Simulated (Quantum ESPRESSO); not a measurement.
# Collinear magnetic orders of CeSb with Quantum ESPRESSO, part 2 of 2

Does CeSb prefer parallel or opposed moments?

Quantum ESPRESSO 7.5; PBE with U = 6 eV on Ce f (atomic projectors); plane waves with SSSP 1.3 efficiency PBE potentials, no spin-orbit coupling.

So far, absolute magnetization (μB): step 2 (run 1 (ferro +)) 0.866.

The database entry behind the starting cell differs from later determinations by our own check (about 0.3 % short), so it need not match the best structure at ambient conditions.

## Step 3: Run 2, typed as antiferro q=(0,0,1/2) +−

This order needs a doubled cell of 4 atoms. The wavevector q is in fractions of the reciprocal vectors of the crystal's primitive cell, as the cells of these inputs are built from it; moments change sign between cells as cos(2π q·R).

pw.in

```
&CONTROL
  calculation = 'scf'
  prefix = 'pwscf'
  outdir = './tmp'
  pseudo_dir = './pseudo'
  disk_io = 'nowf'
/
&SYSTEM
  ibrav = 0
  celldm(1) = 8
  nat = 4
  ntyp = 3
  ecutwfc = 50
  ecutrho = 400
  nbnd = 36
  occupations = 'smearing'
  smearing = 'fd'
  degauss = 0.00734986
  nspin = 2
  starting_magnetization(1) = 0.0833
  starting_magnetization(2) = -0.0833
  starting_magnetization(3) = 0
/
&ELECTRONS
  conv_thr = 8d-09
  electron_maxstep = 150
  mixing_beta = 0.3
/
ATOMIC_SPECIES
Ce1   140.1160 Ce.paw.z_12.atompaw.wentzcovitch.v1.2.upf
Ce2   140.1160 Ce.paw.z_12.atompaw.wentzcovitch.v1.2.upf
Sb    121.7600 sb_pbe_v1.4.uspp.F.UPF
CELL_PARAMETERS alat
   0.0000000000000    0.7557723419675    0.7557723419675
   0.7557723419675    0.0000000000000    0.7557723419675
   1.5115446839350    1.5115446839350    0.0000000000000
ATOMIC_POSITIONS crystal
Ce1     0.0000000000    0.0000000000    0.0000000000
Ce2     0.0000000000    0.0000000000    0.5000000000
Sb      0.5000000000    0.5000000000    0.2500000000
Sb      0.5000000000    0.5000000000    0.7500000000
K_POINTS automatic
12 12 6 0 0 0
HUBBARD {atomic}
U Ce1-4f 6.0000
U Ce2-4f 6.0000
```

Command:

```sh
$ OMP_NUM_THREADS=1 mpirun -n 4 pw.x -nk 4 -in pw.in > pw.out
```

The program printed:

```text
[banner, memory and clock lines left out]
Program PWSCF v.7.5 starts

     file Ce.paw.z_12.atompaw.wentzcovitch.v1.2.upf: wavefunction(s)  6S 0P 5D 0D 4F 0F renormalized
     file Ce.paw.z_12.atompaw.wentzcovitch.v1.2.upf: wavefunction(s)  6S 0P 5D 0D 4F 0F renormalized
     Message from routine setup:
     using ibrav=0 with symmetry is DISCOURAGED, use correct ibrav instead

     bravais-lattice index     =            0
     lattice parameter (alat)  =       8.0000  a.u.
     unit-cell volume          =     884.1031 (a.u.)^3
     number of atoms/cell      =            4
     number of atomic types    =            3
     number of electrons       =        54.00
     number of Kohn-Sham states=           36
     kinetic-energy cutoff     =      50.0000  Ry
     charge density cutoff     =     400.0000  Ry
     scf convergence threshold =      8.0E-09
     mixing beta               =       0.3000
     number of iterations used =            8  plain     mixing
     Exchange-correlation=  SLA  PW   PBX  PBC
                           (   1   4   3   4   0   0   0)
     Hubbard projectors: atomic
     Hubbard parameters of DFT+U (Dudarev formulation) in eV:
     U(Ce1-4f) =  6.0000
     U(Ce2-4f) =  6.0000

     Internal variables: lda_plus_u =T, lda_plus_u_kind = 0

     Internal variables: orbital_resolved =F, hub_pot_fix =F, apply_U = F

     celldm(1)=   8.000000  celldm(2)=   0.000000  celldm(3)=   0.000000
     celldm(4)=   0.000000  celldm(5)=   0.000000  celldm(6)=   0.000000

     crystal axes: (cart. coord. in units of alat)
               a(1) = (   0.000000   0.755772   0.755772 )
               a(2) = (   0.755772   0.000000   0.755772 )
               a(3) = (   1.511545   1.511545   0.000000 )

     reciprocal axes: (cart. coord. in units 2 pi/alat)
               b(1) = ( -0.661575  0.661575  0.661575 )
               b(2) = (  0.661575 -0.661575  0.661575 )
               b(3) = (  0.330787  0.330787 -0.330787 )

     PseudoPot. # 1 for Ce read from file:
     Ce.paw.z_12.atompaw.wentzcovitch.v1.2.upf
     Pseudo is Projector augmented-wave + core cor, Zval = 12.0

     PseudoPot. # 2 for Ce read from file:
     Ce.paw.z_12.atompaw.wentzcovitch.v1.2.upf
     Pseudo is Projector augmented-wave + core cor, Zval = 12.0

     PseudoPot. # 3 for Sb read from file:
     sb_pbe_v1.4.uspp.F.UPF
     Pseudo is Ultrasoft + core correction, Zval = 15.0

     atomic species   valence    mass     pseudopotential
     Ce1              12.00   140.11600     Ce( 1.00)
     Ce2              12.00   140.11600     Ce( 1.00)
     Sb               15.00   121.76000     Sb( 1.00)

     Starting magnetic structure
     atomic species   magnetization
     Ce1             0.083
     Ce2            -0.083
     Sb              0.000

     12 Sym. Ops., with inversion, found

   Cartesian axes

     site n.     atom                  positions (alat units)
         1        Ce1    tau(   1) = (   0.0000000   0.0000000   0.0000000  )
         2        Ce2    tau(   2) = (   0.7557723   0.7557723   0.0000000  )
         3        Sb     tau(   3) = (   0.7557723   0.7557723   0.7557723  )
         4        Sb     tau(   4) = (   1.5115447   1.5115447   0.7557723  )

     number of k points=    98  Fermi-Dirac smearing, width (Ry)=  0.0073
                       cart. coord. in units 2pi/alat
        k(    1) = (   0.0000000   0.0000000   0.0000000), wk =   0.0011574
        k(    2) = (   0.0551312   0.0551312  -0.0551312), wk =   0.0023148
        k(    3) = (   0.1102625   0.1102625  -0.1102625), wk =   0.0023148
        k(    4) = (  -0.1653937  -0.1653937   0.1653937), wk =   0.0011574
        k(    5) = (   0.0551312  -0.0551312   0.0551312), wk =   0.0069444
        [... 93 further k-points ...]

     Dense  grid:   119327 G-vectors     FFT dimensions: (  60,  60, 120)

     Smooth grid:    42357 G-vectors     FFT dimensions: (  40,  40,  80)

     Check: negative core charge=   -0.000001
     Generating pointlists ...
     new r_m :   0.3118 (alat units)  2.4940 (a.u.) for type    1
     new r_m :   0.3118 (alat units)  2.4940 (a.u.) for type    2
     new r_m :   0.3118 (alat units)  2.4940 (a.u.) for type    3

     Initial potential from superposition of free atoms

     starting charge      51.9860, renormalised to      54.0000

     STARTING HUBBARD OCCUPATIONS:

     =================== HUBBARD OCCUPATIONS ===================
     ------------------------ ATOM    1 ------------------------
     Tr[ns(  1)] (up, down, total) =   1.00000  0.00000  1.00000
     Atomic magnetic moment for atom   1 =   1.00000
     [... lines left out ...]
     ------------------------ ATOM    2 ------------------------
     Tr[ns(  2)] (up, down, total) =   0.00000  1.00000  1.00000
     Atomic magnetic moment for atom   2 =  -1.00000
     [... lines left out ...]
     Number of occupied Hubbard levels =    2.0000

     Atomic wfc used for Hubbard projectors are NOT orthogonalized

     Starting wfcs are   82 randomized atomic wfcs
     Checking if some PAW data can be deallocated...

     Self-consistent Calculation

     iteration #  1     ecut=    50.00 Ry     beta= 0.30
     Davidson diagonalization with overlap
     ethr =  1.00E-02,  avg # of iterations =  2.5

     =================== HUBBARD OCCUPATIONS ===================
     ------------------------ ATOM    1 ------------------------
     Tr[ns(  1)] (up, down, total) =   0.32368  0.05204  0.37572
     Atomic magnetic moment for atom   1 =   0.27164
     [... lines left out ...]
     ------------------------ ATOM    2 ------------------------
     Tr[ns(  2)] (up, down, total) =   0.04784  0.11590  0.16374
     Atomic magnetic moment for atom   2 =  -0.06806
     [... lines left out ...]
     Number of occupied Hubbard levels =    0.5395

     total energy              =   -1326.28691785 Ry
     estimated scf accuracy    <       1.68773526 Ry

     total magnetization       =     0.04 Bohr mag/cell
     absolute magnetization    =     1.01 Bohr mag/cell

     iteration #  2     ecut=    50.00 Ry     beta= 0.30
     Davidson diagonalization with overlap
     ethr =  3.13E-03,  avg # of iterations =  2.6

     total energy              =   -1328.82732801 Ry
     estimated scf accuracy    <       0.99694973 Ry

     total magnetization       =     1.26 Bohr mag/cell
     absolute magnetization    =     2.39 Bohr mag/cell

     [... further iterations left out ...]

     iteration # 50     ecut=    50.00 Ry     beta= 0.30
     Davidson diagonalization with overlap
     ethr =  1.60E-10,  avg # of iterations =  6.2

     negative rho (up, down):  4.423E-03 4.508E-03

     total energy              =   -1334.09554768 Ry
     estimated scf accuracy    <       0.00000002 Ry

     total magnetization       =    -0.00 Bohr mag/cell
     absolute magnetization    =     2.21 Bohr mag/cell

     iteration # 51     ecut=    50.00 Ry     beta= 0.30
     Davidson diagonalization with overlap
     ethr =  3.55E-11,  avg # of iterations =  4.5

     negative rho (up, down):  4.423E-03 4.508E-03

     Magnetic moment per site  (integrated on atomic sphere of radius R)
     atom   1 (R=0.312)  charge=  9.4817  magn=  1.0302
     atom   2 (R=0.312)  charge=  9.4745  magn= -0.9998
     atom   3 (R=0.312)  charge= 13.5996  magn= -0.0141
     atom   4 (R=0.312)  charge= 13.5996  magn= -0.0141

     End of self-consistent calculation

     =================== HUBBARD OCCUPATIONS ===================
     ------------------------ ATOM    1 ------------------------
     Tr[ns(  1)] (up, down, total) =   1.09568  0.03813  1.13381
     Atomic magnetic moment for atom   1 =   1.05755
     [... lines left out ...]
     ------------------------ ATOM    2 ------------------------
     Tr[ns(  2)] (up, down, total) =   0.03825  1.03817  1.07642
     Atomic magnetic moment for atom   2 =  -0.99992
     [... lines left out ...]
     Number of occupied Hubbard levels =    2.2102

     Number of k-points >= 100: set verbosity='high' to print the bands.

     the Fermi energy is    10.5395 ev

!    total energy              =   -1334.09554769 Ry
     estimated scf accuracy    <          2.8E-09 Ry
     smearing contrib. (-TS)   =      -0.01032257 Ry
     internal energy E=F+TS    =   -1334.08522512 Ry

     The total energy is F=E-TS. E is the sum of the following terms:
     one-electron contribution =    -191.75805857 Ry
     hartree contribution      =     127.75027599 Ry
     xc contribution           =    -115.77760646 Ry
     ewald contribution        =    -344.70002211 Ry
     Hubbard energy            =       0.14103227 Ry
     one-center paw contrib.   =    -809.74084624 Ry

     total magnetization       =    -0.00 Bohr mag/cell
     absolute magnetization    =     2.21 Bohr mag/cell

     convergence has been achieved in  51 iterations
```

Wall time 23 min (4 MPI ranks of Arm Neoverse V1, shared host); peak memory 2.4 GiB; 1.6 h of CPU time.

Spin moment in the atom's sphere by atom:

```
atom  spin moment in the atom's sphere (μB)
 Ce1                                   1.03
 Ce2                                  -1.00
 Sb3                                  -0.01
 Sb4                                  -0.01
```

Read from the output:

```yaml
smearing_term_ts: 0.1404 eV
magnetization: 0 μB
absolute_magnetization: 2.209 μB
final_state: antiferromagnetic
```

## Step 4: Energies of the orders

An order is kept where moments of 0.15 μB or more survive with the typed signs; meshes match where a doubled cell samples the same k points as the first cell.

Orders:

```
                   start        final state  typed order kept  energy over the lowest (meV a seeded atom)  largest site moment (μB)  net moment (μB a cell of the first run)  mesh matched  CPU time (s)
                 ferro +      ferromagnetic               yes                                        1217                    0.7802                                   0.8181           yes         526.5
antiferro q=(0,0,1/2) +-  antiferromagnetic               yes                                           0                      1.03                                 0.002187           yes          5589
```

## Step 5: Fillings of the first corrected shells

```
                   start  type  spin                         occupation numbers
                 ferro +    Ce    up  0.015 0.015 0.015 0.194 0.194 0.194 0.216
                 ferro +    Ce  down  0.001 0.005 0.005 0.005 0.013 0.013 0.013
antiferro q=(0,0,1/2) +-   Ce1    up  0.001 0.004 0.006 0.006 0.010 0.535 0.535
antiferro q=(0,0,1/2) +-   Ce1  down  0.001 0.004 0.004 0.004 0.009 0.009 0.009
antiferro q=(0,0,1/2) +-   Ce2    up  0.001 0.004 0.004 0.004 0.008 0.009 0.009
antiferro q=(0,0,1/2) +-   Ce2  down  0.004 0.004 0.005 0.007 0.010 0.010 0.998
```

## Step 6: Summary of results

| Property | Result |
| --- | --- |
| moments, largest by run | 0.780, 1.03 μB |
| spread of the energies of the runs with moments | 1217 meV a seeded atom |

In words: Under a U these runs seem to end in unlike orbital states: the fillings of their corrected shells differ, or their energies lie too far apart for exchange alone. The differences are then no exchange energies, and the ranking says little of the magnetic order. Seeding all runs from one set of occupation matrices is the usual remedy. Open 4f shells have many stationary orbital fillings, so the state need not be the lowest, and spin-only moments miss the orbital part. Energies are free energies at an electronic temperature of 1160 K, which lowers moments and differences where the moments are itinerant. Degenerate orbitals of a corrected shell are partly filled. Whether a state of lower symmetry lies under this one was not tested; under a U it often does.

[Logs and program files are shortened in this print: banners, set-up blocks, solver, clock and traceback lines can be left out without a mark of their own.]

[Logs are printed without paths, hosts, clocks, repeated set-up lines and the standing remarks that a program may print on its own settings, such as how far it seeks lower states.]

[Hosts, paths, dates, database ids (printed as entryN), source tags and the programs' standing remarks are cut or masked in the printed files.]

[Where a cell is said to come from a database of computed structures, the database is the Materials Project.]
